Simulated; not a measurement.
# Bands by layer and vacuum level of the (210) face of bcc Ba (12-atom slab), part 3 of 4

How far below the vacuum do the levels of the (210) face of bcc Ba (12-atom slab) lie, and where along the normal do they sit?

DFT, PBE, plane-wave PAW, default files, scalar-relativistic (the session's first sound run).

So far, work function, upper face (eV): step 3 (relaxation) 2.34.

## Step 4: Layer-resolved bands, DOS and potential (continued)

Regions along c: top from 17.5 to 24.3 Å, middle from 11.4 to 17.0 Å.

States with weight above 0.08 nearest the zero at X of the zone, within the window kept, -2.6 to 2.5 eV (levels that the program groups as degenerate share a row):

```
E (eV)  weight, total  weight, top  weight, middle
 -0.62           2.00         0.56            0.70
 -0.39           2.00         0.59            0.72
 -0.28           2.00         0.63            0.55
 -0.13           2.00         0.60            0.68
  0.24           2.00         0.76            0.40
  0.45           2.00         0.66            0.56
  0.48           2.00         0.65            0.58
  0.57           2.00         0.57            0.76
  0.64           2.00         0.44            0.93
  0.66           2.00         0.39            1.10
```

States with weight above 0.08 nearest the zero at S of the zone, within the window kept, -2.6 to 2.5 eV (levels that the program groups as degenerate share a row):

| E (eV) | weight, total | weight, top | weight, middle |
| --- | --- | --- | --- |
| -0.70 | 2.00 | 0.34 | 1.15 |
| -0.58 | 2.00 | 0.74 | 0.35 |
| -0.23 | 2.00 | 0.70 | 0.51 |
| 0.14 | 2.00 | 0.66 | 0.54 |
| 0.40 | 2.00 | 0.78 | 0.35 |
| 0.45 | 2.00 | 0.51 | 0.82 |
| 0.50 | 2.00 | 0.66 | 0.56 |
| 0.53 | 2.00 | 0.68 | 0.52 |
| 0.62 | 2.00 | 0.45 | 0.96 |
| 0.71 | 2.00 | 0.40 | 1.04 |

The largest force component on a free atom is 0.019 eV/Å, so the atoms are at rest for these settings too. At the Fermi level the DOS is 17.21 states/eV a cell.

## Step 5: With spin–orbit coupling

This step: DFT, PBE, plane-wave PAW, default files, with spin-orbit coupling.

Spin–orbit coupling splits and shifts levels of heavy atoms, so the bands are solved again with spinors.

Contents of input.yaml:

```yaml
crystal:
  lattice:
    - [5.013, 0.0, 0.0]
    - [0.0, 11.2094087712, 0.0]
    - [0.0, 0.0, 28.3303496483]
  atoms:
    - { symbol: Ba, position: [1.0, 0.3425563856, 0.7157084599] }
    - { symbol: Ba, position: [0.5, 0.0261742364, 0.6780243569] }
    - { symbol: Ba, position: [1.0, 0.7078125022, 0.6387535275] }
    - { symbol: Ba, position: [0.5, 0.4100365292, 0.5948213492] }
    - { symbol: Ba, position: [1.0, 0.116666667, 0.559350179] }
    - { symbol: Ba, position: [0.5, 0.816666667, 0.519783393] }
    - { symbol: Ba, position: [1.0, 0.516666667, 0.480216607] }
    - { symbol: Ba, position: [0.5, 0.216666667, 0.440649821] }
    - { symbol: Ba, position: [1.0, 0.9232968048, 0.4051786508] }
    - { symbol: Ba, position: [0.5, 0.6255208318, 0.3612464725] }
    - { symbol: Ba, position: [1.0, 0.3071590976, 0.3219756431] }
    - { symbol: Ba, position: [0.5, -0.0092230516, 0.2842915401] }
kpoints:
  mp_grid: { grid: [8, 4, 1] }
  band_path:
    path:
      - [0.5, 0.0, 0.0]
      - [0.0, 0.0, 0.0]
      - [0.0, 0.5, 0.0]
      - [0.5, 0.5, 0.0]
      - [0.5, 0.0, 0.0]
    npoints: 15
scf:
  occupations: { method: fermi_dirac, width: 0.05 }
  n_extra_bands: 88
hamiltonian:
  xc: pbe
  pseudopotentials: { kind: paw_fr }
output:
  forces: true
  write_potential: true
  volumetric_format: []
  fatbands: true
magnetization:
  noncollinear: true
  spin_orbit: true
```

The run is started by

```
dft run input.yaml --threads 4 --pin off --max-ram 14336MiB --backend cpu --events-out ev --progress --plain --runs-dir out
```

Numbers of over 12 decimals in the logs are rounded to 6 here.

Output:

```text
scf.n_extra_bands = 88 over 120 filled bands (N_el = 120.0): the run solves 208 bands
Engine: dft, aarch64-unknown-linux-gnu
Pseudopotentials: kind: paw_fr
Pseudopotential: Ba, paw_fr, valence charge 10, recommended cutoff 420 eV (normal), Ba.paw#standard-fr
Functional definition: PBE
  parameter kappa = 0.804
  parameter beta = 0.066725
  exchange = pbe_x(kappa = kappa, mu = beta*pi^2/3)
  correlation = pbe_c(beta = beta)
non-collinear run that drives no moment, with spin-orbit: no starting moment large enough to seed its density (crystal.atoms[].spin), no starting occupations that ask for one, no magnetisation constraint and no magnetic field, so the semilocal B_xc is pinned to zero
Crystal: 12 atoms, lattice volume = 1591.961 Å³
Basis set: ecut = 420 eV, 31167 PW (Γ), exchange–correlation on 72×150×384 points (8 copies of the dense FFT grid, shifted against one another)
Bands: 208, of which v1, the nominal top of the filled ones, is band 120 counted from 1 (119 counted from 0)
Symmetry: 4 space group operations + 4 with time reversal
Magnetic group: BNS 11.51 (UNI 58), of the structure as read, at distance tolerance 1.2e-4 Å
k-points: 15 of 32
Projection manifold: j_resolved (fully-relativistic pseudo-atomic orbitals)
Non-local potential: Ba, projectors of the file, l = 0: 3, l = 1: 4, l = 2: 4, l = 3: 4
PAW form: soft (Blöchl's): semilocal exchange-correlation on the pseudo side does not see the compensation charge
PAW one-centre angular grid: Ba, 194 points (default); XC on 64 Gauss nodes
Initial density: superposition of atomic densities (neutral atoms: chi_scale 0, normalization atom)
Initial wavefunctions: pseudopotential atomic-orbital guess
Functional: x = pbe(κ = 0.804, μ = 0.219515), c = pbe(β = 0.066725)
SCF iter   1: F=—  HF=-71452.436908 eV  |F-HF|=—  |Δ(HF+E_count)|=         —  Δρ=7.73e-3  dr2=3.99e1  dr2_m=0.00e0 (ungated)  ethr=3.10e-3  |M|=0.00e0 ∫|m|=0.00e0 μB  |m|>n=0.0e0 m-floor=0.0e0 τ_xc=0.0e0  β_m=1.00  ⟨swp⟩=11.5  Hψ=11203  notcnv=0  defer=508
preconditioner: auto → LDOS  [metal: Δε(μ)=0.025 eV  Ē_g=2.524 eV  σ=0.050 eV  W_gap=0.13  n_scr=166 (ndim 8)  ℏωp=4.6 eV  f_vac=0.423  D(μ)=16.14/eV (n_scr^D=58)  β→1.0]
spin=Noncollinear: LDOS preconditioning applied to the charge; magnetization (m_x, m_y, m_z) channels mix plain (no charge-response kernel on spin).
SCF iter   2: F=—  HF=-71450.505110 eV  |F-HF|=—  |Δ(HF+E_count)|=    1.93e0  Δρ=7.03e-3  dr2=3.33e1  dr2_m=0.00e0 (ungated)  ethr=3.10e-3  |M|=0.00e0 ∫|m|=0.00e0 μB  |m|>n=0.0e0 m-floor=0.0e0 τ_xc=0.0e0  β_m=0.76  ⟨swp⟩=6.6  Hψ=3934  notcnv=0  defer=580
SCF iter   3: F=—  HF=-71449.447464 eV  |F-HF|=—  |Δ(HF+E_count)|=    1.06e0  Δρ=2.08e-3  dr2=2.54e0  dr2_m=0.00e0 (ungated)  ethr=3.10e-3  |M|=0.00e0 ∫|m|=0.00e0 μB  |m|>n=0.0e0 m-floor=0.0e0 τ_xc=0.0e0  β_m=0.80  ⟨swp⟩=4.7  Hψ=3833  notcnv=0  defer=442
SCF iter   4: F=—  HF=-71449.260092 eV  |F-HF|=—  |Δ(HF+E_count)|=   1.87e-1  Δρ=4.90e-4  dr2=2.33e-2  dr2_m=0.00e0 (ungated)  ethr=2.12e-3  |M|=0.00e0 ∫|m|=0.00e0 μB  |m|>n=0.0e0 m-floor=0.0e0 τ_xc=0.0e0  β_m=0.81  ⟨swp⟩=3.8  Hψ=1813  notcnv=0  defer=442
SCF iter   5: F=—  HF=-71449.263838 eV  |F-HF|=—  |Δ(HF+E_count)|=   3.75e-3  Δρ=2.33e-4  dr2=1.99e-2  dr2_m=0.00e0 (ungated)  ethr=1.94e-5  |M|=0.00e0 ∫|m|=0.00e0 μB  |m|>n=0.0e0 m-floor=0.0e0 τ_xc=0.0e0  β_m=0.88  ⟨swp⟩=2.9  Hψ=2543  notcnv=0  defer=480
SCF iter   6: F=—  HF=-71449.263092 eV  |F-HF|=—  |Δ(HF+E_count)|=   7.46e-4  Δρ=1.24e-4  dr2=1.99e-3  dr2_m=0.00e0 (ungated)  ethr=1.66e-5  |M|=0.00e0 ∫|m|=0.00e0 μB  |m|>n=0.0e0 m-floor=0.0e0 τ_xc=0.0e0  β_m=0.84  ⟨swp⟩=1.1  Hψ=1354  notcnv=0  defer=480
SCF iter   7: F=—  HF=-71449.263024 eV  |F-HF|=—  |Δ(HF+E_count)|=   6.74e-5  Δρ=3.06e-5  dr2=6.21e-5  dr2_m=0.00e0 (ungated)  ethr=1.66e-6  |M|=0.00e0 ∫|m|=0.00e0 μB  |m|>n=0.0e0 m-floor=0.0e0 τ_xc=0.0e0  β_m=0.87  ⟨swp⟩=2.0  Hψ=1593  notcnv=0  defer=480
SCF iter   8: F=—  HF=-71449.263050 eV  |F-HF|=—  |Δ(HF+E_count)|=   2.59e-5  Δρ=9.59e-6  dr2=4.95e-6  dr2_m=0.00e0 (ungated)  ethr=5.17e-8  |M|=0.00e0 ∫|m|=0.00e0 μB  |m|>n=0.0e0 m-floor=0.0e0 τ_xc=0.0e0  β_m=0.94  ⟨swp⟩=2.1  Hψ=1896  notcnv=0  defer=480
SCF iter   9: F=—  HF=-71449.263051 eV  |F-HF|=—  |Δ(HF+E_count)|=   7.46e-7  Δρ=3.08e-6  dr2=4.97e-7  dr2_m=0.00e0 (ungated)  ethr=4.12e-9  |M|=0.00e0 ∫|m|=0.00e0 μB  |m|>n=0.0e0 m-floor=0.0e0 τ_xc=0.0e0  β_m=0.92  ⟨swp⟩=2.1  Hψ=2116  notcnv=0  defer=480
SCF iter  10: F=—  HF=-71449.263051 eV  |F-HF|=—  |Δ(HF+E_count)|=   1.47e-8  Δρ=1.38e-6  dr2=3.56e-7  dr2_m=0.00e0 (ungated)  ethr=8.33e-11  |M|=0.00e0 ∫|m|=0.00e0 μB  |m|>n=0.0e0 m-floor=0.0e0 τ_xc=0.0e0  β_m=0.83  ⟨swp⟩=31.7  Hψ=16080  notcnv=0
SCF iter  11: F=-71449.263051 eV  HF=-71449.263051 eV  |F-HF|=4.97e-8  |Δ(HF+E_count)|=   2.27e-8  Δρ=5.01e-7  dr2=5.84e-8  dr2_m=0.00e0 (ungated)  ethr=8.33e-11  |M|=0.00e0 ∫|m|=0.00e0 μB  |m|>n=0.0e0 m-floor=0.0e0 τ_xc=0.0e0  ⟨swp⟩=8.5  Hψ=8395  notcnv=0
SCF 1 converged in 11 iterations: F = -71449.263051 eV  dr2 = 5.84e-8
[...]
NSCF: frozen V_eff on 61 k-points
```

Elapsed: 58 min, on 4 threads of Arm Neoverse V1, shared host; peak memory 12 GiB.

The run was cut off at the time limit after its SCF cycle had converged; no result of it is taken.

## Step 6: With r²SCAN

This step: DFT, r2SCAN, plane-wave PAW, default files, scalar-relativistic.

The run is repeated with r²SCAN on the same cell, to see how much the levels hang on the functional.

Changes to input.yaml since step 5:

```diff
@@ -20,16 +20,8 @@
   mp_grid: { grid: [8, 4, 1] }
-  band_path:
-    path:
-      - [0.5, 0.0, 0.0]
-      - [0.0, 0.0, 0.0]
-      - [0.0, 0.5, 0.0]
-      - [0.5, 0.5, 0.0]
-      - [0.5, 0.0, 0.0]
-    npoints: 15
 scf:
   occupations: { method: fermi_dirac, width: 0.05 }
-  n_extra_bands: 88
+  n_extra_bands: 44
 hamiltonian:
-  xc: pbe
-  pseudopotentials: { kind: paw_fr }
+  xc: r2scan
+  pseudopotentials: { kind: paw }
 output:
@@ -38,5 +30,18 @@
   volumetric_format: []
-  fatbands: true
-magnetization:
-  noncollinear: true
-  spin_orbit: true
+  eigenstates:
+    kpoints:
+      - [0.5, 0.0, 0.0]
+      - [0.45833333, 0.0, 0.0]
+      - [0.41666667, 0.0, 0.0]
+      - [0.375, 0.0, 0.0]
+      - [0.33333333, 0.0, 0.0]
+      - [0.29166667, 0.0, 0.0]
+      # [... 28 more points ...]
+      - [0.5, 0.16666667, 0.0]
+      - [0.5, 0.08333333, 0.0]
+    e_range: [-8.0, 4.0]
+    unfold:
+      supercell_matrix: [[1, 0, 0], [0, 1, 0], [0, 0, 1]]
+      layers:
+        axis: 3
+        edges: [0.1431, 0.383213, 0.401078, 0.598922, 0.616786, 0.856899]
```

Output:

```text
[...]
Crystal: 12 atoms, lattice volume = 1591.961 Å³
Basis set: ecut = 500 eV, 40445 PW (Γ), exchange–correlation on 160×360×864 points (64 copies of the dense FFT grid, shifted against one another)
Bands: 104, of which v1, the nominal top of the filled ones, is band 60 counted from 1 (59 counted from 0)
Symmetry: 4 space group operations
[...]
k-points: 15 of 32
[...]
SCF iter   1: F=—  HF=-71570.469204 eV  |F-HF|=—  |Δ(HF+E_count)|=         —  Δρ=2.35e-3  dr2=4.21e-1  dr2_τ=1.37e-2  ethr=1.77e-3  ⟨swp⟩=12.1  Hψ=11797  notcnv=0  defer=155
[...]
SCF iter   9: F=-71570.988100 eV  HF=-71570.988100 eV  |F-HF|=5.24e-10  |Δ(HF+E_count)|=   8.79e-8  Δρ=9.36e-7  dr2=3.50e-8  dr2_τ=5.14e-10  ethr=8.33e-11  ⟨swp⟩=24.3  Hψ=15650  notcnv=0
SCF 1 converged in 9 iterations: F = -71570.988100 eV  dr2 = 3.50e-8
[...]
SCF converged after 9 iterations
Free energy (F): -71570.988100 eV
[...]
Internal energy: -71570.854205 eV  (E = F + TS)
E sigma→0 (E₀):  -71570.921153 eV
Entropy (-TS):   -0.133895 eV (-11.158 meV/atom)
Fermi energy:    1.690173 eV
[...]
--- Forces (eV/Å), atoms counted from 1 ---
  atom   1  Ba    -0.00000000     0.03347401     0.01493578
  atom   2  Ba    -0.00000000    -0.02185755     0.01627520
  atom   3  Ba     0.00000000     0.00485070     0.00264220
  atom   4  Ba     0.00000000    -0.00729760     0.02012439
  atom   5  Ba     0.00000000    -0.03100296     0.07264191
  atom   6  Ba    -0.00000000    -0.01356971     0.03624102
  atom   7  Ba     0.00000000     0.01356971    -0.03624102
  atom   8  Ba    -0.00000000     0.03100296    -0.07264191
  atom   9  Ba    -0.00000000     0.00729760    -0.02012439
  atom  10  Ba    -0.00000000    -0.00485070    -0.00264220
  atom  11  Ba     0.00000000     0.02185755    -0.01627520
  atom  12  Ba     0.00000000    -0.03347401    -0.01493578
  max |Σ_I F_I| component: 1.73e-18 eV/Å
--- Band table (eV; the first three rows and the last of 15) ---
  k-point 0: bands = [... 56 lower, 1.1468, 1.1867, 1.2160, 1.2398, 1.2912, 1.6247, 1.9964, 2.0083, ... 40 higher]
  k-point 1: bands = [... 56 lower, 1.1676, 1.2353, 1.2410, 1.3364, 1.4309, 1.6551, 1.7957, 1.9894, ... 40 higher]
  k-point 2: bands = [... 56 lower, 1.2623, 1.2772, 1.3710, 1.4091, 1.4661, 1.5877, 1.6803, 1.9310, ... 40 higher]
  k-point 14: bands = [... 56 lower, 1.4781, 1.4781, 1.8573, 1.8573, 2.1395, 2.1395, 2.2036, 2.2036, ... 40 higher]
```

Wall time 6.6 min (4 threads); peak memory 8.7 GiB; 26 min of CPU time.

This step gave:

```yaml
free_energy: -71570.9881 eV
energy_at_zero_smearing: -71570.9212 eV
smearing_term_ts: 0.1339 eV
fermi_energy: 1.690 eV
work_function_upper_face: 2.306 eV
work_function_lower_face: 2.306 eV
```

A(k,E), total over k along the path and E. Zero: Fermi level.

Ten even steps from '0' (0.0 eV⁻¹) to '9' (20.3 eV⁻¹), each cell a mean:
```
3344566666555544444445655544444443333
4443334455667777899976544443333333444
4444444445666677777776654444444444444
4444445667788877777777777655444444444
9998888877766666655566777888999999999
8888887765554444333344567899999999888
4455555443222223333445566654333333444
5554444445544444444433332223445555555
2221112223333322222222111223332222222
0001111001111112111111122210000000000
0000001111000011112222110000000000000
0000000000000000000000000000000000000
0000000000000000000000000000000000000
0000000000000000000000000000000000000
0000000000000000000000000000000000000
0000000000000000000000000000000000000
0000000000000000000000000000000000000
0000000000000000000000000000000000000
0000000000000000000000000000000000000
0000000000000000000000000000000000000
0000000000000000000000000000000000000
0000000000000000000000000000000000000
```
Columns: k along the path (Å⁻¹) from 0 to 1.81 (not evenly spaced); rows upwards: E (eV) from -7.7 to 3.18.

Peaks of A(k,E) at the labelled points: for each region the eleven nearest the zero at most, each over 6 % of that point's highest, and the highest may be left out; weight and spread sum the levels within three half widths or 0.3 eV, so near peaks share levels. Peaks of the spectral function, the first 40 of 129 rows:

| point | weight on | E (eV) | A (1/eV) | weight near the peak | rms spread of levels (eV) |
| --- | --- | --- | --- | --- | --- |
| X | total | -0.66 | 13.76 | 6 | 0.097 |
| X | total | -0.26 | 13.01 | 6 | 0.109 |
| X | total | 0.24 | 10.59 | 4 | 0.136 |
| X | total | 0.7 | 28.62 | 18 | 0.156 |
| X | total | 0.86 | 25.92 | 14 | 0.113 |
| X | total | 1.22 | 12.01 | 8 | 0.19 |
| X | total | 1.4 | 10.47 | 4 | 0.099 |
| X | total | 1.76 | 10.51 | 4 | 0.077 |
| X | total | 1.9 | 10.6 | 6 | 0.172 |
| X | total | 2.18 | 9.468 | 6 | 0.224 |
| X | total | 2.48 | 13.27 | 4 | 0.035 |
| X | top | -0.64 | 3.295 | 1.858 | 0.179 |
| X | top | -0.24 | 3.918 | 1.797 | 0.107 |
| X | top | 0.24 | 3.678 | 1.481 | 0.136 |
| X | top | 0.56 | 6.403 | 3.211 | 0.105 |
| X | top | 0.7 | 7.118 | 4.516 | 0.168 |
| X | top | 0.94 | 5.743 | 3.81 | 0.187 |
| X | top | 1.22 | 3.58 | 2.335 | 0.186 |
| X | top | 1.4 | 3.046 | 1.206 | 0.098 |
| X | top | 1.76 | 4.192 | 1.663 | 0.077 |
| X | top | 1.9 | 4.118 | 2.447 | 0.172 |
| X | top | 2.16 | 3.551 | 2.226 | 0.219 |
| X | middle | -0.82 | 5.516 | 2.899 | 0.097 |
| X | middle | -0.68 | 6.112 | 2.899 | 0.097 |
| X | middle | -0.32 | 4.364 | 2.748 | 0.199 |
| X | middle | -0.1 | 3.881 | 1.999 | 0.113 |
| X | middle | 0.26 | 2.685 | 1.42 | 0.129 |
| X | middle | 0.72 | 12.63 | 7.672 | 0.137 |
| X | middle | 0.86 | 13.09 | 6.611 | 0.103 |
| X | middle | 1.2 | 4.176 | 2.733 | 0.195 |
| X | middle | 1.4 | 3.671 | 1.353 | 0.098 |
| X | middle | 1.9 | 1.761 | 0.755 | 0.167 |
| X | middle | 2.18 | 1.605 | 1.136 | 0.231 |
| Γ | total | -1.48 | 4.463 | 2 | 0.143 |
| Γ | total | -1.18 | 7.847 | 3 | 0.137 |
| Γ | total | -0.88 | 9.602 | 4 | 0.147 |
| Γ | total | -0.48 | 14.88 | 6 | 0.113 |
| Γ | total | -0.06 | 5.521 | 1 | 0 |
| Γ | total | 0.48 | 11.49 | 7 | 0.17 |
| Γ | total | 0.74 | 10.38 | 7 | 0.213 |

From the Fermi level. Planar mean, electrostatic potential against z:

```
z (Å)  planar mean, electrostatic potential (eV)
    0                                       2.31
    1                                       2.31
    2                                       2.31
    3                                       2.30
    4                                       2.30
    5                                       2.25
    6                                       2.01
    7                                      0.811
    8                                      -2.35
    9                                      -3.28
   10                                      -2.95
   11                                      -2.75
   12                                      -3.39
   13                                      -3.19
   14                                      -3.06
   15                                      -3.01
   16                                      -3.21
   17                                      -2.73
   18                                      -2.63
   19                                      -3.22
   20                                      -3.13
   21                                     -0.304
   22                                       1.81
   23                                       2.21
   24                                       2.29
   25                                       2.30
   26                                       2.31
   27                                       2.31
   28                                       2.31
```

Levels are drawn here with a half width of 0.1 eV, so heights of A(k,E) don't compare between steps with other widths.

The two runs compared:

```csv
quantity,this run,base run,difference
"work function, upper face (eV)",2.3057,2.3405,-0.0348
"work function, lower face (eV)",2.3057,2.3405,-0.0348
```

One result that differs is the work function, upper face, 2.31 eV against 2.34 eV.

[end of part 3 of 4]

[Logs are printed without paths, hosts, clocks, repeated set-up lines and the standing remarks that a program may print on its own settings, such as how far it seeks lower states.]

[Hosts, paths, dates, database ids (printed as entryN), source tags and the programs' standing remarks are cut or masked in the printed files.]

[Maps of the electrostatic potential energy from the program leave out the sawtooth potential of an applied field or a dipole correction, so their vacuum need not be flat; work functions include it.]
